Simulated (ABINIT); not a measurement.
# Mo (Im-3m): phonons and their coupling to the electrons, part 5 of 5

Aim: phonons of metallic Mo (Im-3m) and how strongly they couple to the electrons.

ABINIT 10.8.3; DFT PBEsol, scalar-relativistic, plane waves, PseudoDojo norm-conserving pseudopotentials.

So far, electron-phonon coupling constant: step 10 (coupling on the Fermi surface) 0.419. Also logarithmic mean frequency weighted by the coupling (K): step 10 284. The relaxed cell has a = 3.131 Å (conventional setting).

### Step 11. Coupling on the Fermi surface

The same sum with Gaussians of 0.14 eV shows how far λ hangs on the way of summing.

eph.abi reads:

```
# electron-phonon driver
optdriver 7
eph_task 1
getwfk_filepath "nscfo_WFK"
getddb_filepath "all_DDB"
getdvdb_filepath "all_DVDB"
ddb_ngqpt 4 4 4
eph_intmeth 1
eph_fsmear 0.005
eph_fsewin 0.15
symdynmat 0
dipdip 0
dipquad 0
quadquad 0
ph_ngqpt 12 12 12
ph_nqshift 1
ph_qshift 0.0 0.0 0.0
ph_intmeth 1
ph_smear 3.0 meV
ph_ndivsm 8
ph_nqpath 6
ph_qpath 
    0.0 0.0 0.0
    0.5 -0.5 0.5
    0.0 0.0 0.5
    0.0 0.0 0.0
    0.25 0.25 0.25
    0.5 -0.5 0.5
prtphdos 0

# basis, mesh and filling
ecut 36.0
ngkpt 24 24 24
nshiftk 1
shiftk 0.0 0.0 0.0
istwfk *1
occopt 7
tsmear 0.01
nband 13
nstep 100
diemac 1000000.0
prtebands 0
prtgsr 0

# cell and atoms
acell 3*1.0 Angstrom
rprim 
    -1.565281039 1.565281039 1.565281039
    1.565281039 -1.565281039 1.565281039
    1.565281039 1.565281039 -1.565281039
ntypat 1
znucl 42
natom 1
typat 1
xred 
    0.0 0.0 0.0
pp_dirpath "./pseudo"
pseudos "Mo.upf"
```

Command:

```sh
$ OMP_NUM_THREADS=1 mpirun -n 4 abinit eph.abi > eph.log
```

eph.abo, the main output file:

```text
[banners, grids, parts of the stress and lines that vanish by symmetry left out]
- input  file    -> eph.abi
- output file    -> eph.abo
- root for input  files -> ephi
- root for output files -> epho

 Symmetries : space group Im -3 m (#229); Bravais cI (body-center cubic)
================================================================================
 Values of the parameters that define the memory need of the present run
     intxc =       0    ionmov =       0      iscf =       7    lmnmax =       6
     lnmax =       6     mgfft =      30  mpssoang =       3    mqgrid =    3001
     natom =       1  nloc_mem =       1    nspden =       1   nspinor =       1
    nsppol =       1      nsym =      48    n1xccc =    2501    ntypat =       1
    occopt =       7   xclevel =       2
-    mband =          13        mffmem =           1         mkmem =         104
       mpw =        1088          nfft =       27000          nkpt =         413
================================================================================
================================================================================

--------------------------------------------------------------------------------
------------- Echo of variables that govern the present computation ------------
--------------------------------------------------------------------------------
-
- outvars: echo of selected default values
-   iomode0 =  0 , fftalg0 =312 , wfoptalg0 =  0
-
- outvars: echo of global parameters not present in the input file
-  max_nthreads =    1
-
 -outvars: echo values of preprocessed input variables --------
            acell      1.8897261259E+00  1.8897261259E+00  1.8897261259E+00 Bohr
              amu      9.59400000E+01
        ddb_ngqpt        4    4    4
           dipdip           0
          dipquad           0
             ecut      3.60000000E+01 Hartree
       eph_fsewin      1.50000000E-01 Hartree
       eph_fsmear      5.00000000E-03 Hartree
      eph_intmeth           1
-          fftalg         312
           istwfk        1    0    0    0    0    0    0    0    0    0
                         0    0    1    0    0    0    0    0    0    0
                         0    0    0    0    0    0    0    0    0    0
                         0    0    0    0    0    0    0    0    0    0
                         0    0    0    0    0    0    0    0    0    0
                       outvar_i_n : Printing only first  50 k-points.
              ixc     -116133
              kpt      0.00000000E+00  0.00000000E+00  0.00000000E+00
                       4.16666667E-02  0.00000000E+00  0.00000000E+00
                       8.33333333E-02  0.00000000E+00  0.00000000E+00
                       1.25000000E-01  0.00000000E+00  0.00000000E+00
                       [...]
                       outvar_i_n : Printing only first  50 k-points.
         kptrlatt       24    0    0      0   24    0      0    0   24
          kptrlen      1.22959775E+02
P           mkmem         104
            natom           1
            nband          13
            ngfft          30      30      30
             nkpt         413
            nstep         100
             nsym          48
           ntypat           1
              occ      2.000000  2.000000  2.000000  2.000000  2.000000  2.000000
                       2.000000  0.000000  0.000000  0.000000  0.000000  0.000000
                       0.000000
                       2.000000  2.000000  2.000000  2.000000  2.000000  2.000000
                       [...]
                       prtocc : prtvol=0, do not print more k-points.
           occopt           7
        optdriver           7
       ph_intmeth        1
        ph_ndivsm           8
         ph_ngqpt       12   12   12
        ph_nqpath           6
         ph_smear      1.10247967E-04 Hartree
        prtebands           0
           prtgsr           0
         prtphdos           0
         quadquad           0
            rprim     -1.5652810390E+00  1.5652810390E+00  1.5652810390E+00
                       1.5652810390E+00 -1.5652810390E+00  1.5652810390E+00
                       1.5652810390E+00  1.5652810390E+00 -1.5652810390E+00
          spgroup         229
        symdynmat        0
           symrel      1  0  0   0  1  0   0  0  1      -1  0  0   0 -1  0   0  0 -1
                      -1 -1 -1   0  0  1   0  1  0       1  1  1   0  0 -1   0 -1  0
                       0  1  0   1  0  0  -1 -1 -1       0 -1  0  -1  0  0   1  1  1
                       0  0  1  -1 -1 -1   1  0  0       0  0 -1   1  1  1  -1  0  0
                       [...]
            typat      1
              wtk        0.00007    0.00087    0.00087    0.00087    0.00087    0.00087
                         0.00087    0.00087    0.00087    0.00087    0.00087    0.00087
                         0.00043    0.00174    0.00347    0.00347    0.00347    0.00347
                         0.00347    0.00347    0.00347    0.00347    0.00347    0.00347
                       [...]
                       outvars : Printing only first  50 k-points.
            znucl       42.00000

================================================================================

 chkinp: Checking input parameters for consistency.

================================================================================
== DATASET  1 ==================================================================
-   mpi_nproc: 4, omp_nthreads: 1 (-1 if OMP is not activated)

--- !DatasetInfo
iteration_state: {dtset: 1, }
dimensions: {natom: 1, nkpt: 413, mband: 13, nsppol: 1, nspinor: 1, nspden: 1, mpw: 1088, }
cutoff_energies: {ecut:  36.0, pawecutdg:  -1.0, }
electrons: {nelect:   1.40000000E+01, charge:   0.00000000E+00, occopt:   7.00000000E+00, tsmear:   1.00000000E-02, }
meta: {optdriver: 7, eph_task: 1, }
...

 mkfilename: getwfk from: nscfo_WFK

 mkfilename: getddb from: all_DDB

 mkfilename: getdvdb from: all_DVDB

- Reading GS states from WFK file: nscfo_WFK
- Reading DDB from file: all_DDB
- Reading DVDB from file: all_DVDB

  ==== Info on the Cryst% object ====
 Real(R)+Recip(G) space primitive vectors, cartesian coordinates (Bohr,Bohr^-1):
 R(1)= -2.9579525  2.9579525  2.9579525  G(1)=  0.0000000  0.1690358  0.1690358
 R(2)=  2.9579525 -2.9579525  2.9579525  G(2)=  0.1690358  0.0000000  0.1690358
 R(3)=  2.9579525  2.9579525 -2.9579525  G(3)=  0.1690358  0.1690358  0.0000000
 Unit cell volume ucvol=  1.0352222E+02 bohr^3
 Angles (23,13,12)=  1.09471221E+02  1.09471221E+02  1.09471221E+02 degrees
 Time-reversal symmetry is present
 Reduced atomic positions [iatom, xred, symbol]:
    1)    0.0000000  0.0000000  0.0000000  Mo

 DDB file with 8 blocks has been read.
- Cannot find dielectric tensor and Born effective charges in DDB file: all_DDB
 Values initialized with zeros.
- Cannot find quadrupole tensor in DDB file: all_DDB
 Values initialized with zeros.
       Homogeneous q point set in the B.Z.
 Grid q points  :       64
  1)   0.00000000E+00  0.00000000E+00  0.00000000E+00
  2)   2.50000000E-01  0.00000000E+00  0.00000000E+00
  3)   5.00000000E-01  0.00000000E+00  0.00000000E+00
  4)  -2.50000000E-01  0.00000000E+00  0.00000000E+00
  5)   0.00000000E+00  2.50000000E-01  0.00000000E+00
  6)   2.50000000E-01  2.50000000E-01  0.00000000E+00
  7)   5.00000000E-01  2.50000000E-01  0.00000000E+00
  8)  -2.50000000E-01  2.50000000E-01  0.00000000E+00
  9)   0.00000000E+00  5.00000000E-01  0.00000000E+00
 10)   2.50000000E-01  5.00000000E-01  0.00000000E+00
 11)   5.00000000E-01  5.00000000E-01  0.00000000E+00
 12)  -2.50000000E-01  5.00000000E-01  0.00000000E+00
 13)   0.00000000E+00 -2.50000000E-01  0.00000000E+00
 14)   2.50000000E-01 -2.50000000E-01  0.00000000E+00
[...]
58)   2.50000000E-01  5.00000000E-01 -2.50000000E-01
 59)   5.00000000E-01  5.00000000E-01 -2.50000000E-01
 60)  -2.50000000E-01  5.00000000E-01 -2.50000000E-01
 61)   0.00000000E+00 -2.50000000E-01 -2.50000000E-01
 62)   2.50000000E-01 -2.50000000E-01 -2.50000000E-01
 63)   5.00000000E-01 -2.50000000E-01 -2.50000000E-01
 64)  -2.50000000E-01 -2.50000000E-01 -2.50000000E-01

 The interatomic forces have been obtained

--- Pseudopotential description ------------------------------------------------
- pspini: atom type   1  psp file is ./pseudo/Mo.upf

   2.23298431E+02                                ecore*ucvol(ha*bohr**3)
--------------------------------------------------------------------------------

 Linear tetrahedron method.
 Mesh step:  10.0 (meV) with npts: 9071
 From emin: -48.1 to emax:  42.6 (eV)
 Number of k-points in the IBZ: 413
 Fermi level:   1.75341513E+01 (eV)
 Total electron DOS at Fermi level in states/eV:   5.83986927E-01
 Total number of electrons at eF:   14.0

- Writing electron DOS to file: epho_EDOS

 ==== Fermi surface info ====
 FS integration done with gaussian method and broadening:  0.1 (meV)
 Total number of k-points in the full mesh: 13824
 For spin: 1
    Number of BZ k-points close to the Fermi surface: 13823 [100.0 %]
    Maximum number of bands crossing the Fermi level: 6
    min band: 5
    Max band: 10

 q-point =    0.000000E+00    0.000000E+00    0.000000E+00
 Mode number    Frequency (Ha)  Linewidth (Ha)  Lambda(q,n)
    1        0.000000E+00    0.000000E+00    0.000000E+00
    2        0.000000E+00    0.000000E+00    0.000000E+00
    3        0.000000E+00    0.000000E+00    0.000000E+00

 q-point =    2.500000E-01    0.000000E+00    0.000000E+00
 Mode number    Frequency (Ha)  Linewidth (Ha)  Lambda(q,n)
    1        5.354632E-04    1.567781E-06    1.095273E-01
    2        6.215094E-04    1.529257E-06    7.930152E-02
    3        9.201783E-04    6.183130E-06    1.462718E-01

 q-point =    5.000000E-01    0.000000E+00    0.000000E+00
 Mode number    Frequency (Ha)  Linewidth (Ha)  Lambda(q,n)
    1        7.202194E-04    1.586139E-05    6.125027E-01
    2        9.278479E-04    2.533238E-06    5.894116E-02
    3        1.251316E-03    1.002478E-05    1.282440E-01

 q-point =    2.500000E-01    2.500000E-01    0.000000E+00
 Mode number    Frequency (Ha)  Linewidth (Ha)  Lambda(q,n)
    1        8.740692E-04    3.817997E-06    1.001014E-01
    2        9.358901E-04    3.702944E-06    8.468253E-02
    3        1.113843E-03    4.371740E-06    7.058347E-02

 q-point =    2.500000E-01    2.500000E-01    2.500000E-01
 Mode number    Frequency (Ha)  Linewidth (Ha)  Lambda(q,n)
    1        9.943091E-04    1.221805E-05    2.475457E-01
    2        9.943091E-04    1.221805E-05    2.475457E-01
[...]
q-point =   -2.500000E-01    2.500000E-01    2.500000E-01
 Mode number    Frequency (Ha)  Linewidth (Ha)  Lambda(q,n)
[...]
3        1.124623E-03    1.415225E-05    2.241341E-01

 q-point =    5.000000E-01    5.000000E-01    2.500000E-01
 Mode number    Frequency (Ha)  Linewidth (Ha)  Lambda(q,n)
    1        8.343924E-04    1.236919E-05    3.558746E-01
    2        1.032174E-03    1.013888E-05    1.906255E-01
    3        1.115650E-03    1.004063E-05    1.615851E-01

 q-point =    5.000000E-01    5.000000E-01    5.000000E-01
 Mode number    Frequency (Ha)  Linewidth (Ha)  Lambda(q,n)
    1        9.090501E-04    2.739724E-05    6.640909E-01
    2        9.090501E-04    2.739724E-05    6.640909E-01
    3        9.090501E-04    2.739724E-05    6.640910E-01

 lambda=   0.4749

== END DATASET(S) ==============================================================
================================================================================

 -outvars: echo values of variables after computation
            acell      1.8897261259E+00  1.8897261259E+00  1.8897261259E+00 Bohr
           etotal      0.0000000000E+00
            fcart      0.0000000000E+00  0.0000000000E+00  0.0000000000E+00
           strten      0.0000000000E+00  0.0000000000E+00  0.0000000000E+00
================================================================================
```

It took 3.9 min on 4 MPI ranks of Intel Xeon Platinum 8488C (Sapphire Rapids), shared host; 15 min of CPU time.

Read from the output:

```
electron-phonon coupling constant                   : 0.4749
logarithmic mean frequency weighted by the coupling : 276.1 K
```

Couplings of single modes at the solved wavevectors; frequencies and widths converted from Hartree. Mode couplings:

| q (fractions) | mode | frequency (cm⁻¹) | lambda | linewidth (GHz) |
| --- | --- | --- | --- | --- |
| 0.25 0 0 | 1 | 117.5 | 0.1095 | 10.32 |
| 0.25 0 0 | 2 | 136.4 | 0.0793 | 10.06 |
| 0.25 0 0 | 3 | 202 | 0.1463 | 40.68 |
| 0.5 0 0 | 1 | 158.1 | 0.6125 | 104.4 |
| 0.5 0 0 | 2 | 203.6 | 0.0589 | 16.67 |
| 0.5 0 0 | 3 | 274.6 | 0.1282 | 65.96 |
| 0.25 0.25 0 | 1 | 191.8 | 0.1001 | 25.12 |
| 0.25 0.25 0 | 2 | 205.4 | 0.0847 | 24.36 |
| 0.25 0.25 0 | 3 | 244.5 | 0.0706 | 28.76 |
| 0.25 0.25 0.25 | 1 | 218.2 | 0.2475 | 80.39 |
| 0.25 0.25 0.25 | 2 | 218.2 | 0.2475 | 80.39 |
| 0.25 0.25 0.25 | 3 | 218.2 | 0.2475 | 80.39 |
| -0.25 0.25 0.25 | 1 | 151.2 | 0.1774 | 27.65 |
| -0.25 0.25 0.25 | 2 | 151.2 | 0.1774 | 27.65 |
| -0.25 0.25 0.25 | 3 | 246.8 | 0.2241 | 93.12 |
| 0.5 0.5 0.25 | 1 | 183.1 | 0.3559 | 81.39 |
| 0.5 0.5 0.25 | 2 | 226.5 | 0.1906 | 66.71 |
| 0.5 0.5 0.25 | 3 | 244.9 | 0.1616 | 66.06 |
| 0.5 0.5 0.5 | 1 | 199.5 | 0.6641 | 180.3 |
| 0.5 0.5 0.5 | 2 | 199.5 | 0.6641 | 180.3 |
| 0.5 0.5 0.5 | 3 | 199.5 | 0.6641 | 180.3 |

ω_log is not in the output file: it is worked out here from the mode couplings with the weights of the stars. The run also writes an interpolated α²F; it is smeared by 3 meV, which distorts soft spectra, and is not used here.

λ sums to 0.47 on the q mesh, where the acoustic modes at Γ count as zero, against 0.42 by tetrahedra; the strongest single coupling, 0.66, is that of mode 1 at q = (0.5 0.5 0.5).

### Step 12. Electron-phonon sums

The same sum with Gaussians of 0.27 eV shows how far λ hangs on the way of summing.

eph.abi: that of step 11 with these lines changed.

```diff
@@ -8,3 +8,3 @@
 eph_intmeth 1
-eph_fsmear 0.005
+eph_fsmear 0.01
 eph_fsewin 0.15
```

eph.abo, the main output file:

```text
[banners, grids, parts of the stress and lines that vanish by symmetry left out]
- input  file    -> eph.abi
- output file    -> eph.abo
- root for input  files -> ephi
[...]
Symmetries : space group Im -3 m (#229); Bravais cI (body-center cubic)
[...]
mpw =        1088          nfft =       27000          nkpt =         413
[...]
== DATASET  1 ==================================================================
[...]
cutoff_energies: {ecut:  36.0, pawecutdg:  -1.0, }
[...]
Total number of k-points in the full mesh: 13824
[...]
lambda=   0.5554
[...]
fcart      0.0000000000E+00  0.0000000000E+00  0.0000000000E+00
           strten      0.0000000000E+00  0.0000000000E+00  0.0000000000E+00
================================================================================

[key lines of the parts left out:]
Fermi level:   1.75341513E+01 (eV)
```

Run time: 4 min. Hardware: 4 MPI ranks; 16 min of CPU time.

This step gave:

| Item | Value |
| --- | --- |
| electron-phonon coupling constant | 0.5554 |
| logarithmic mean frequency weighted by the coupling | 274.1 K |

Couplings of single modes at the solved wavevectors; frequencies and widths converted from Hartree. Mode couplings:

| q (fractions) | mode | frequency (cm⁻¹) | lambda | linewidth (GHz) |
| --- | --- | --- | --- | --- |
| 0.25 0 0 | 1 | 117.5 | 0.1002 | 9.44 |
| 0.25 0 0 | 2 | 136.4 | 0.1052 | 13.35 |
| 0.25 0 0 | 3 | 202 | 0.1212 | 33.7 |
| 0.5 0 0 | 1 | 158.1 | 0.6974 | 118.8 |
| 0.5 0 0 | 2 | 203.6 | 0.062 | 17.53 |
| 0.5 0 0 | 3 | 274.6 | 0.1039 | 53.46 |
| 0.25 0.25 0 | 1 | 191.8 | 0.1337 | 33.55 |
| 0.25 0.25 0 | 2 | 205.4 | 0.0988 | 28.42 |
| 0.25 0.25 0 | 3 | 244.5 | 0.087 | 35.45 |
| 0.25 0.25 0.25 | 1 | 218.2 | 0.2037 | 66.17 |
| 0.25 0.25 0.25 | 2 | 218.2 | 0.2037 | 66.17 |
| 0.25 0.25 0.25 | 3 | 218.2 | 0.2037 | 66.17 |
| -0.25 0.25 0.25 | 1 | 151.2 | 0.2667 | 41.58 |
| -0.25 0.25 0.25 | 2 | 151.2 | 0.2667 | 41.58 |
| -0.25 0.25 0.25 | 3 | 246.8 | 0.1894 | 78.7 |
| 0.5 0.5 0.25 | 1 | 183.1 | 0.4505 | 103 |
| 0.5 0.5 0.25 | 2 | 226.5 | 0.2574 | 90.07 |
| 0.5 0.5 0.25 | 3 | 244.9 | 0.1905 | 77.88 |
| 0.5 0.5 0.5 | 1 | 199.5 | 0.813 | 220.7 |
| 0.5 0.5 0.5 | 2 | 199.5 | 0.813 | 220.7 |
| 0.5 0.5 0.5 | 3 | 199.5 | 0.813 | 220.7 |

ω_log is not in the output file: it is worked out here from the mode couplings with the weights of the stars. The run also writes an interpolated α²F; it is smeared by 3 meV, which distorts soft spectra, and is not used here.

λ sums to 0.56 on the q mesh, where the acoustic modes at Γ count as zero, against 0.42 by tetrahedra; the strongest single coupling, 0.81, is that of mode 1 at q = (0.5 0.5 0.5).

### Step 13. The ways of summing compared

On a dense enough mesh, tetrahedra and narrow Gaussians give the same coupling.

λ by way of summing:

| Fermi-surface sums | lambda (q mesh) | ω_log (K) | CPU time (s) |
| --- | --- | --- | --- |
| tetrahedra | 0.4193 | 284.4 | 392.6 |
| Gaussian 0.005 Ha | 0.4749 | 276.1 | 926.9 |
| Gaussian 0.01 Ha | 0.5554 | 274.1 | 952.6 |

An estimate of Tc was made after this but is left out: it hangs exponentially on λ, which these sums or this cell don't settle.

On the q mesh λ spans 0.42 to 0.56, so the value hangs on the way of summing and is not settled.

### Step 14. Results

| Quantity | Value |
| --- | --- |
| space group after relaxation | Im-3m |
| volume per atom | 15.3 Å³ |
| q mesh | 4×4×4 |
| lowest mode on the q mesh (acoustic ones at the zone centre apart) | 117.5 cm⁻¹ |
| zero-point energy per atom | 36.7 meV |
| heat capacity at 300 K | 23.1 J/(mol atoms K) |
| vibrational entropy at 300 K | 28.0 J/(mol atoms K) |
| electron-phonon coupling constant | 0.419 |
| logarithmic mean frequency weighted by the coupling | 284.4 K |
| density of states at the Fermi level | 0.584 states/eV/cell |
| imaginary modes on the q mesh | none |

**Reading.** These meshes don't fix the electron-phonon coupling of Mo (Im-3m): λ on the q mesh runs from 0.42 to 0.56 with the way of summing. Mo (Im-3m) is dynamically stable on the 4×4×4 mesh; its spectrum reaches 275 cm⁻¹. The base run prints -0.59 GPa, mostly the error of a finite basis; the relaxation, with a smoothed and higher cutoff, had brought the cell to rest. These are harmonic frequencies at zero temperature: anharmonic shifts and linewidths and thermal expansion are left out. In a metal the frequencies hang on the k mesh and the smearing, most of all near Kohn anomalies.

[Host names and launcher messages were left out of these logs when they were recorded.]

[Logs are printed without paths, hosts, clocks, repeated set-up lines and the standing remarks that a program may print on its own settings, such as how far it seeks lower states.]

[Hosts, paths, dates, database ids (printed as entryN), source tags and the programs' standing remarks are cut or masked in the printed files.]
